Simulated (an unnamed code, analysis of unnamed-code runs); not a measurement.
# NaF (Fm-3m):As_F (−2), core-level shifts

Aim: core-level binding energies of the atoms next to As_F in NaF (Fm-3m), against far atoms. Model: a cell of 54 host atoms with 1 F taken out and 1 As put in, relaxed beforehand.

Calculated with the unnamed code; plane-wave PAW DFT, PBEsol; single point of a charged defect supercell with a full core hole on one atom; PAW set soft_1.

## Step 1: The structure

The cell holds 54 atoms: 27 Na, 26 F and 1 As. Its edges and angles: a = 9.817 Å, b = 9.817 Å, c = 9.817 Å, α = 60.0°, β = 60.0°, γ = 60.0°. It derives from NaF (space group Fm-3m). Nearest the centre at fractional (0.500, 0.500, 0.500): As28 at 0.01 Å, Na47 at 2.51 Å, Na51 at 2.52 Å, Na45 at 2.52 Å, Na35 at 2.52 Å, Na29 at 2.52 Å, Na33 at 2.53 Å, F46 at 3.47 Å. The cell carries charge −2.

The cell's shortest repeat is 9.8 Å.

## Step 2: A core hole on one atom

The cell is charged (−2), so each hole is a run of its own, at one more unit of charge.

Input file core.qm2.Na_a/input.yaml:

```yaml
crystal:
  lattice:
    - [0.0, 6.94172331, 6.94172331]
    - [6.94172331, 0.0, 6.94172331]
    - [6.94172331, 6.94172331, 0.0]
  atoms:
    - { symbol: Na_a, position: [-0.00085250119, 0.00047329151, -0.0001869666] }
    - { symbol: F, position: [0.16486021581, 0.1659032891, 0.16530781062] }
    - { symbol: Na, position: [-0.00080377559, 0.00046911425, 0.3319580702] }
    - { symbol: F, position: [0.16487367612, 0.16588253885, 0.50317631775] }
    - { symbol: Na, position: [-0.00076743145, 0.00043168141, 0.66762469944] }
    - { symbol: F, position: [0.15929710218, 0.16050719707, 0.83971050876] }
    - { symbol: Na, position: [-0.00079565707, 0.33257118655, -0.00014487685] }
    - { symbol: F, position: [0.16487376177, 0.50377299172, 0.16529965921] }
    - { symbol: Na, position: [-0.0109871458, 0.33709520343, 0.33655945494] }
    - { symbol: F, position: [0.14504733451, 0.5002936214, 0.49973928102] }
    - { symbol: Na, position: [-0.00078100475, 0.33256110036, 0.66761498064] }
    - { symbol: F, position: [0.14506513477, 0.50029865254, 0.85414782752] }
    - { symbol: Na, position: [-0.00072798962, 0.66821667298, -0.00018773791] }
    - { symbol: F, position: [0.15926171548, 0.8403801618, 0.15985230315] }
    - { symbol: Na, position: [-0.00073607288, 0.66822200298, 0.33194234185] }
    - { symbol: F, position: [0.14497024173, 0.85477389636, 0.4997379908] }
    - { symbol: Na, position: [0.01032817689, 0.66335575165, 0.66277041049] }
    - { symbol: F, position: [0.15928564931, 0.84037466201, 0.8397450051] }
    - { symbol: Na, position: [0.33141265596, 0.00044180664, -0.00025304205] }
    - { symbol: F, position: [0.5026499373, 0.16590263915, 0.16532581206] }
    - { symbol: Na, position: [0.33631322311, -0.01053464064, 0.33673471626] }
    - { symbol: F, position: [0.49935452673, 0.14617482211, 0.49984325641] }
    - { symbol: Na, position: [0.33143178812, 0.00041554766, 0.66764249276] }
    - { symbol: F, position: [0.49935372736, 0.14617336868, 0.85384380642] }
    - { symbol: Na, position: [0.3362402795, 0.33723177644, -0.01090962645] }
    - { symbol: F, position: [0.49931004222, 0.5004039294, 0.14557082386] }
    - { symbol: Na, position: [0.33621988407, 0.33724384345, 0.33668083095] }
    - { symbol: As, position: [0.49888176406, 0.50065948608, 0.49983907573] }
    - { symbol: Na, position: [0.31774445183, 0.31857454422, 0.68145936136] }
    - { symbol: F, position: [0.49926117876, 0.50046398184, 0.85393588795] }
    - { symbol: Na, position: [0.33142907317, 0.6682505999, -0.00020264586] }
    - { symbol: F, position: [0.49930932535, 0.85454454385, 0.14547078627] }
    - { symbol: Na, position: [0.31768109566, 0.68214609451, 0.31787795938] }
    - { symbol: F, position: [0.49932553682, 0.85454036239, 0.49990647476] }
    - { symbol: Na, position: [0.31771897704, 0.68207250339, 0.68158875911] }
    - { symbol: F, position: [0.49588988865, 0.83483214199, 0.8342658107] }
    - { symbol: Na, position: [0.66709225603, 0.00037355042, -0.00022438472] }
    - { symbol: F, position: [0.83907528, 0.16056746777, 0.15995269898] }
    - { symbol: Na, position: [0.66709763394, 0.00037924189, 0.3319746135] }
    - { symbol: F, position: [0.85334340696, 0.14636640716, 0.49979783281] }
    - { symbol: Na, position: [0.66253698749, 0.01077863476, 0.66295549796] }
    - { symbol: F, position: [0.83907615698, 0.16055662937, 0.83964684587] }
    - { symbol: Na, position: [0.66706999171, 0.33257348782, -0.00023326192] }
    - { symbol: F, position: [0.85343823509, 0.50034942214, 0.14578278496] }
    - { symbol: Na, position: [0.68082412451, 0.31882750097, 0.31832823816] }
    - { symbol: F, position: [0.85344215939, 0.5003195258, 0.49968645606] }
    - { symbol: Na, position: [0.68092203198, 0.3187695877, 0.68114932103] }
    - { symbol: F, position: [0.83375962821, 0.49701010811, 0.83423563526] }
    - { symbol: Na, position: [0.66249141511, 0.66348007268, 0.01035306946] }
    - { symbol: F, position: [0.83910867984, 0.84029439525, 0.15991236857] }
    - { symbol: Na, position: [0.68113365944, 0.68169081415, 0.31819657008] }
    - { symbol: F, position: [0.83379084232, 0.83480411541, 0.49640430867] }
    - { symbol: Na, position: [0.66249157892, 0.66348123452, 0.66290270089] }
    - { symbol: F, position: [0.83379647209, 0.83479403282, 0.83424105244] }
total_charge: -1
basis:
  ecutwfc: 420
  xc_grid: 2
hamiltonian:
  xc: pbesol
  pseudopotentials:
    kind: paw
    core_hole: { Na_a: "1s" }
    paw: { folder: soft_1 }
    xc_functional: pbe
kpoints:
  mp_grid: { grid: [1, 1, 1] }
magnetization:
  spin_polarized: true
  initial_magnetization: 0
  spin_locking: { lock_magnetization: hard }
scf:
  occupations: { method: fermi_dirac, width: 0.01 }
  max_iter: 60
output: {}
```

Run with:

```
$ dft run input.yaml --threads 4 --pin off --max-ram 7536MiB --backend cpu --events-out ev --progress --plain --runs-dir out
```

Numbers of over 12 decimals in the logs are rounded to 6 here.

What it wrote:

```text
[... repeated set-up lines and file paths are left out, and long positions are rounded to six places ...]
Engine: dft, aarch64-unknown-linux-gnu
Pseudopotentials: kind: paw
Pseudopotential: Na_a, paw, valence charge 10, recommended cutoff 420 eV (normal), soft_1/Na.paw, 1s core hole on 1 atom (core spin parallel to the valence's): core energy change +1377.265297 eV an atom, in the total energy; [...]
Pseudopotential: F, paw, valence charge 7, recommended cutoff 420 eV (normal), soft_1/F.paw
Pseudopotential: Na, paw, valence charge 9, recommended cutoff 420 eV (normal), soft_1/Na.paw
Pseudopotential: As, paw, valence charge 15, recommended cutoff 420 eV (normal), soft_1/As.paw
Several datasets of one element share the cell: Na_a, Na
Functional definition: PBEsol
  exchange = pbesol_x
  correlation = pbesol_c
Crystal: 54 atoms, lattice volume = 669.009 Å³
Basis set: ecut = 420 eV, 13107 PW (Γ), exchange–correlation on 144×144×144 points (8 copies of the dense FFT grid, shifted against one another)
Bands: 275, of which v1, the nominal top of the filled ones, is band 221 counted from 1 (220 counted from 0)
Symmetry: 1 space group operations
Space group: P1 (ITA 1), of the structure as read, at distance tolerance 8.7e-5 Å
k-points: 1
Non-local potential: Na_a, projectors of the file, l = 0: 3, l = 1: 2, l = 2: 1
Non-local potential: F, projectors of the file, l = 0: 2, l = 1: 2, l = 2: 1
Non-local potential: Na, projectors of the file, l = 0: 3, l = 1: 2, l = 2: 1
Non-local potential: As, projectors of the file, l = 0: 2, l = 1: 2, l = 2: 3, l = 3: 1
PAW form: soft (Blöchl's): semilocal exchange-correlation on the pseudo side does not see the compensation charge
PAW frozen core: Na_a, regenerated for the run's functional, and the local potential with it (the file was generated under x = pbe(κ = 0.804, μ = 0.219515), c = pbe(β = 0.066725))
PAW frozen core: F, regenerated for the run's functional, and the local potential with it (the file was generated under x = pbe(κ = 0.804, μ = 0.219515), c = pbe(β = 0.066725))
PAW frozen core: Na, regenerated for the run's functional, and the local potential with it (the file was generated under x = pbe(κ = 0.804, μ = 0.219515), c = pbe(β = 0.066725))
PAW frozen core: As, regenerated for the run's functional, and the local potential with it (the file was generated under x = pbe(κ = 0.804, μ = 0.219515), c = pbe(β = 0.066725))
PAW one-centre angular grid: Na_a, 110 points (default); XC on its mesh's 2451 points in the sphere
PAW one-centre angular grid: F, 110 points (default); XC on 64 Gauss nodes
PAW one-centre angular grid: Na, 110 points (default); XC on 64 Gauss nodes
PAW one-centre angular grid: As, 590 points (default); XC on 64 Gauss nodes
Initial density: superposition of atomic densities (chi_scale 0.1, normalization cell, long waves kept (reshape's long-wave potential 0.94 eV rms))
Initial wavefunctions: pseudopotential atomic-orbital guess
Functional: x = pbesol(κ = 0.804, μ = 0.123457), c = pbesol(β = 0.046)
SCF iter   1: F=—  HF=-64564.452952 eV  |F-HF|=—  |Δ(HF+E_count)|=         —  Δρ=1.15e-1 (↑1.15e-1 ↓1.15e-1)  dr2=3.23e2  dr2_m=4.04e-9  M=0.000 μB ∫|m|=0.000 μB  β_m=0.30  ethr=3.10e-3  ⟨swp⟩=6.0  Hψ=2092  notcnv=0  defer=10
preconditioner: auto → Resta (q_TF=auto, 2.546 Å⁻¹)  ε∞=3.3  [insulator: Δε(μ)=1.517 eV  Ē_g=13.789 eV  σ=0.010 eV  W_gap=1.00  n_scr=168 (ndim 8)  ℏωp=21.1 eV  f_vac=0.000  D(μ)=0.00/eV (n_scr^D=0)  ε∞_Penn≈3.3]
spin=Collinear: Resta preconditioning applied to the charge; magnetization (m = ρ↑ − ρ↓) channel mixes plain (no charge-response kernel on spin).
SCF iter   2: F=—  HF=-64487.446669 eV  |F-HF|=—  |Δ(HF+E_count)|=    7.70e1  Δρ=4.10e-2 (↑4.10e-2 ↓4.08e-2)  dr2=6.17e1  dr2_m=4.38e-3  M=0.000 μB ∫|m|=0.063 μB  β_m=0.38  ethr=3.10e-3  ⟨swp⟩=3.0  Hψ=1062  notcnv=0  defer=100
SCF iter   3: F=—  HF=-64468.894555 eV  |F-HF|=—  |Δ(HF+E_count)|=    1.86e1  Δρ=1.74e-2 (↑1.74e-2 ↓1.73e-2)  dr2=1.56e1  dr2_m=1.18e-3  M=0.000 μB ∫|m|=0.060 μB  β_m=0.60  ethr=3.10e-3  ⟨swp⟩=3.0  Hψ=1038  notcnv=0  defer=92
SCF iter   4: F=—  HF=-64463.205100 eV  |F-HF|=—  |Δ(HF+E_count)|=    5.69e0  Δρ=5.93e-3 (↑5.93e-3 ↓5.70e-3)  dr2=9.08e-1  dr2_m=3.03e-3  M=-0.000 μB ∫|m|=0.391 μB  β_m=0.67  ethr=3.10e-3  ⟨swp⟩=3.0  Hψ=1034  notcnv=0  defer=98
SCF iter   5: F=—  HF=-64463.128091 eV  |F-HF|=—  |Δ(HF+E_count)|=   7.70e-2  Δρ=2.69e-3 (↑2.69e-3 ↓2.45e-3)  dr2=4.52e-1  dr2_m=1.51e-3  M=-0.000 μB ∫|m|=0.100 μB  β_m=0.68  ethr=2.05e-4  ⟨swp⟩=2.0  Hψ=806  notcnv=0  defer=98
SCF iter   6: F=—  HF=-64463.471949 eV  |F-HF|=—  |Δ(HF+E_count)|=   3.44e-1  Δρ=7.23e-3 (↑6.82e-3 ↓7.23e-3)  dr2=9.65e0  dr2_m=3.86e-4  M=0.000 μB ∫|m|=0.101 μB  β_m=0.47  ethr=1.02e-4  ⟨swp⟩=3.0  Hψ=1032  notcnv=0  defer=98  recentre
SCF iter   7: F=—  HF=-64463.094159 eV  |F-HF|=—  |Δ(HF+E_count)|=   3.78e-1  Δρ=1.50e-3 (↑1.50e-3 ↓1.05e-3)  dr2=2.42e-1  dr2_m=4.22e-4  M=-0.000 μB ∫|m|=0.095 μB  β_m=0.49  ethr=1.02e-4  ⟨swp⟩=3.0  Hψ=629  notcnv=0  defer=98
SCF iter   8: F=—  HF=-64463.096709 eV  |F-HF|=—  |Δ(HF+E_count)|=   2.55e-3  Δρ=1.21e-3 (↑1.21e-3 ↓1.02e-3)  dr2=2.21e-1  dr2_m=5.92e-5  M=0.000 μB ∫|m|=0.083 μB  β_m=0.74  ethr=5.47e-5  ⟨swp⟩=2.0  Hψ=643  notcnv=0  defer=98
SCF iter   9: F=—  HF=-64463.083393 eV  |F-HF|=—  |Δ(HF+E_count)|=   1.33e-2  Δρ=8.53e-4 (↑3.99e-4 ↓8.53e-4)  dr2=8.06e-2  dr2_m=3.25e-4  M=-0.000 μB ∫|m|=0.180 μB  β_m=0.80  ethr=5.01e-5  ⟨swp⟩=2.0  Hψ=464  notcnv=0  defer=98
SCF iter  10: F=—  HF=-64463.085410 eV  |F-HF|=—  |Δ(HF+E_count)|=   2.02e-3  Δρ=1.92e-3 (↑1.92e-3 ↓6.35e-4)  dr2=8.45e-2  dr2_m=1.00e-2  M=0.000 μB ∫|m|=0.780 μB  β_m=0.54  ethr=1.82e-5  ⟨swp⟩=2.0  Hψ=459  notcnv=0  defer=98
SCF iter  11: F=—  HF=-64463.085475 eV  |F-HF|=—  |Δ(HF+E_count)|=   6.50e-5  Δρ=1.84e-3 (↑1.84e-3 ↓6.32e-4)  dr2=7.38e-2  dr2_m=9.33e-3  M=0.000 μB ∫|m|=0.764 μB  β_m=0.65  ethr=1.82e-5  ⟨swp⟩=1.0  Hψ=452  notcnv=0  defer=98
SCF iter  12: F=—  HF=-64463.098584 eV  |F-HF|=—  |Δ(HF+E_count)|=   1.31e-2  Δρ=3.51e-3 (↑3.51e-3 ↓2.90e-4)  dr2=5.75e-1  dr2_m=2.02e-2  M=0.000 μB ∫|m|=1.375 μB  β_m=0.82  ethr=1.67e-5  ⟨swp⟩=2.5  Hψ=656  notcnv=0  defer=98  recentre
SCF iter  13: F=—  HF=-64463.087830 eV  |F-HF|=—  |Δ(HF+E_count)|=   1.08e-2  Δρ=5.48e-4 (↑5.15e-4 ↓5.48e-4)  dr2=4.19e-4  dr2_m=1.57e-3  M=0.000 μB ∫|m|=0.522 μB  β_m=0.51  ethr=1.67e-5  ⟨swp⟩=2.0  Hψ=551  notcnv=0  defer=98
SCF iter  14: F=—  HF=-64463.091438 eV  |F-HF|=—  |Δ(HF+E_count)|=   3.61e-3  Δρ=4.48e-4 (↑4.48e-4 ↓1.73e-4)  dr2=3.42e-3  dr2_m=5.73e-4  M=0.000 μB ∫|m|=0.638 μB  β_m=0.75  ethr=9.49e-8  ⟨swp⟩=2.5  Hψ=963  notcnv=0  defer=98
SCF iter  15: F=—  HF=-64463.092124 eV  |F-HF|=—  |Δ(HF+E_count)|=   6.86e-4  Δρ=4.71e-4 (↑4.71e-4 ↓1.88e-5)  dr2=1.04e-2  dr2_m=3.50e-4  M=0.000 μB ∫|m|=0.507 μB  β_m=0.68  ethr=9.49e-8  ⟨swp⟩=2.5  Hψ=855  notcnv=0  defer=98  recentre
SCF iter  16: F=—  HF=-64463.091917 eV  |F-HF|=—  |Δ(HF+E_count)|=   2.07e-4  Δρ=1.61e-4 (↑1.61e-4 ↓4.88e-5)  dr2=5.90e-4  dr2_m=6.45e-5  M=0.000 μB ∫|m|=0.626 μB  β_m=0.65  ethr=9.49e-8  ⟨swp⟩=2.5  Hψ=623  notcnv=0  defer=98
SCF iter  17: F=—  HF=-64463.091946 eV  |F-HF|=—  |Δ(HF+E_count)|=   2.88e-5  Δρ=7.10e-6 (↑6.89e-6 ↓7.10e-6)  dr2=1.55e-6  dr2_m=9.24e-8  M=0.000 μB ∫|m|=0.608 μB  β_m=0.60  ethr=9.49e-8  ⟨swp⟩=2.0  Hψ=726  notcnv=0  defer=98
SCF iter  18: F=—  HF=-64463.093034 eV  |F-HF|=—  |Δ(HF+E_count)|=   1.09e-3  Δρ=4.85e-6 (↑4.85e-6 ↓1.66e-6)  dr2=1.28e-6  dr2_m=3.32e-8  M=0.000 μB ∫|m|=0.611 μB  β_m=0.64  ethr=3.51e-10  ⟨swp⟩=2.5  Hψ=620  notcnv=0  defer=98
SCF iter  19: F=—  HF=-64463.093034 eV  |F-HF|=—  |Δ(HF+E_count)|=   2.59e-9  Δρ=4.47e-6 (↑4.47e-6 ↓8.28e-7)  dr2=1.11e-6  dr2_m=2.81e-8  M=0.000 μB ∫|m|=0.611 μB  β_m=0.71  ethr=2.90e-10  ⟨swp⟩=1.0  Hψ=452  notcnv=0  defer=98
SCF iter  20: F=-64463.093034 eV  HF=-64463.093034 eV  |F-HF|=6.18e-10  |Δ(HF+E_count)|=   1.47e-8  Δρ=3.67e-7 (↑3.67e-7 ↓2.64e-7)  dr2=2.65e-9  dr2_m=2.53e-10  M=0.000 μB ∫|m|=0.610 μB  ethr=2.26e-11  ⟨swp⟩=1.5  Hψ=1012  notcnv=0
SCF 1 converged in 20 iterations: F = -64463.093034 eV  dr2 = 2.65e-9
  greatest PAW one-centre occupation: 1.004 electrons in one spin orbital (limit 2), on the Na atom at site 0 (counted from 0), in its partial waves of l = 1
SCF converged after 20 iterations
Stability checked in part: among states of this total moment the steps that led to this state did not find it unstable. No probe was made; neither looks for a lower state of another moment (fixed_total_moment; see scf.lower_state_search)
Magnetization: 0.0000 μB (221.0000 up, 221.0000 down)
Absolute magnetization: 0.6267 μB (∫|ρ↑−ρ↓|, with the PAW one-centre terms)
Spin contamination: 0.0014 ħ² per cell (⟨S²⟩ above its minimum at these occupations)
Per-site moments (μB) at R_I (Å): [(0.024496, 0.916747), (0.000389664, 0.947879), (0.00126281, 0.900074), [... 51 left out ...]
Free energy (F): -64463.093034 eV
Harris-Foulkes:  -64463.093034 eV  (|F-HF|=6.18e-10)
Internal energy: -64463.077585 eV  (E = F + TS)
E sigma→0 (E₀):  -64463.085310 eV
Entropy (-TS):   -0.015449 eV (-0.286 meV/atom)
Fermi energy:    6.802575 (↑ 6.802575, ↓ 6.796441) eV
--- Per-component energies (eV) ---
  E_band       = -6574.153909
  E_kinetic    = 8330.394137
  E_local      = -51378.052310  (includes V_loc(G=0)·N_el)
  E_nonlocal   = 9334.900513
  E_hartree    = 17810.086249
  E_xc         = -3063.354491
  E_vxc        = -3940.872054  (∫ρ·V_xc dr)
  E_paw        = -14653.502670  (= ΣΔE_a)
  E_vpaw       = -4540.715570  (= ΣTr[D̂ρ^β])
  E_aug_tail   = 0.017176  (compensation charges beyond the density's cutoff)
  E_ewald      = -32224.323465
  E_core_change = 1380.757276  (= ΣΔE_core)
  E_smearing   = -0.015449  (= −TS)
  E_closure    = -0.000000  (closes the sum)
  E_deformation_potential = -13.272317  (in the stress; not in F)
  Σ components = -64463.093034   (vs F -64463.093034, Δ=0.00e0)
```

The job ended after 19 s (4 threads of Arm Neoverse V1, shared host; peak memory 1.3 GiB; 70 s of CPU time).

In the SCF lines HF is the Harris–Foulkes energy and dr2 the Hartree energy of the density residual, in eV; the loop may stop once dr2 is under the threshold and the program's other checks hold. Hψ counts applications of the Hamiltonian.

## Step 3: The other atoms

The same input with the label on another atom. Differences of total energies between atoms of one element are shifts of the binding energy; the hole's own image term cancels, but its interaction with the images of the charged defect depends on where it sits, and is left in.

```tsv
atom	shell	distance (Å)	shift from the farthest atom (eV)	time
F46	1s	3.47	-0.59	14 s
F42	1s	4.71	+0.44	17 s
F36	1s	5.67	+0.00	20 s
Na47	1s	2.51	-1.34	14 s
Na53	1s	3.92	-0.19	17 s
Na1	1s	6.93	+0.00	19 s
```

## Step 4: Summary of results

```json
{
 "shift of Na 1s on Na47, 2.5 Å from the centre": "-1.34 eV",
 "shift of F 1s on F46, 3.5 Å from the centre": "-0.59 eV",
 "shift of F 1s on F42, 4.7 Å from the centre": "+0.44 eV",
 "shift of Na 1s on Na53, 3.9 Å from the centre": "-0.19 eV"
}
```

What this shows: The largest shift is -1.34 eV, on Na47: a lower binding energy, as for an atom that has gained charge or whose hole is screened by the defect's electrons. Total-energy differences hold the final-state screening. The far atom is only some ångströms off, so it stands for the bulk roughly; holes see their images. Keep in mind: sampling at the zone centre alone can move energies of charged and open-shell states by tenths of an eV or more in cells of this size; PBEsol makes the gap too small and tends to spread out bound carriers.

[Logs are printed without paths, hosts, clocks, repeated set-up lines and the standing remarks that a program may print on its own settings, such as how far it seeks lower states.]

[Hosts, paths, dates, database ids (printed as entryN), source tags and the programs' standing remarks are cut or masked in the printed files.]

[For some hosts the program warned that the k-mesh of the response run may be too coarse for force constants and the static dielectric constant; such warnings are not shown here.]
